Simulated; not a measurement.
```cif
data_gese
_symmetry_space_group_name_H-M 'P 1'
_symmetry_Int_Tables_number 1
_cell_length_a 3.7054
_cell_length_b 4.2486
_cell_length_c 17.7838
_cell_angle_alpha 90.000
_cell_angle_beta 90.000
_cell_angle_gamma 90.000
_cell_volume 279.97
loop_
_atom_site_label
_atom_site_type_symbol
_atom_site_fract_x
_atom_site_fract_y
_atom_site_fract_z
_atom_site_occupancy
Ge1 Ge 0.25000 0.40829 0.56773 1
Se2 Se 0.75000 0.98871 0.57320 1
Se3 Se 0.25000 0.48871 0.42680 1
Ge4 Ge 0.75000 0.90829 0.43227 1
_calc_subject 'Bands by layer and vacuum level of monolayer GeSe, strain -3 %'
_calc_method 'DFT, PBEsol, plane-wave PAW, scalar-relativistic; PAW set soft_1'
_calc_program 'unnamed code'
_calc_settings_of_one_run 'cutoff 420 eV, 8×6×1 k-mesh, Fermi-Dirac occupations, smearing width 0.02 eV, photon energies (21.2, 40.8, 100, 1486.7, 9251.7) eV, gaussian fwhm 0.45 eV, lorentzian fwhm at zero 0.2 eV, lorentzian slope 0.05 eV per eV, sample temperature 300 K, light unpolarised, analyser angle 45 deg from the beam (unpolarised) or the polarisation (linear), emission gaussian fwhm 0.5 eV, DOS method Gaussian, spectral half width 0.1 eV, supercell matrix ([1, 0, 0], [0, 1, 0], [0, 0, 1]), primitive lattice ([3.7054, 0.0, 0.0], [0.0, 4.2486, 0.0], [0.0, 0.0, 17.78382]) Å, paw, PAW set soft 1'
_calc_cost '2 runs, 63 s in all on 4 threads of Intel Xeon at 2.50GHz (Skylake/Cascade Lake), shared host (the runs of this entry)'
_calc_notes 'At 1486.7 eV the valence spectrum has its highest listed peaks within 13 eV at 1.1 eV (Se 4p), 2.5 eV (Se 4p), 3.1 eV (Se 4p), 3.9 eV (Se 4p) and 8.2 eV (Ge 4s), and the deeper Ge 3d line at 24.7 eV is higher still (without the spin–orbit splitting that a measurement shows). The affinity uses the Kohn–Sham gap, which is too small, so the true affinity is lower and the true ionisation potential usually higher.'
_calc_ionisation_potential '4.01 eV'
_calc_electron_affinity_kohn_sham '3.92 eV'
```

[Logs are printed without paths, hosts, clocks, repeated set-up lines and the standing remarks that a program may print on its own settings, such as how far it seeks lower states.]

[Hosts, paths, dates, database ids (printed as entryN), source tags and the programs' standing remarks are cut or masked in the printed files.]

[Maps of the electrostatic potential energy from the program leave out the sawtooth potential of an applied field or a dipole correction, so their vacuum need not be flat; work functions include it.]
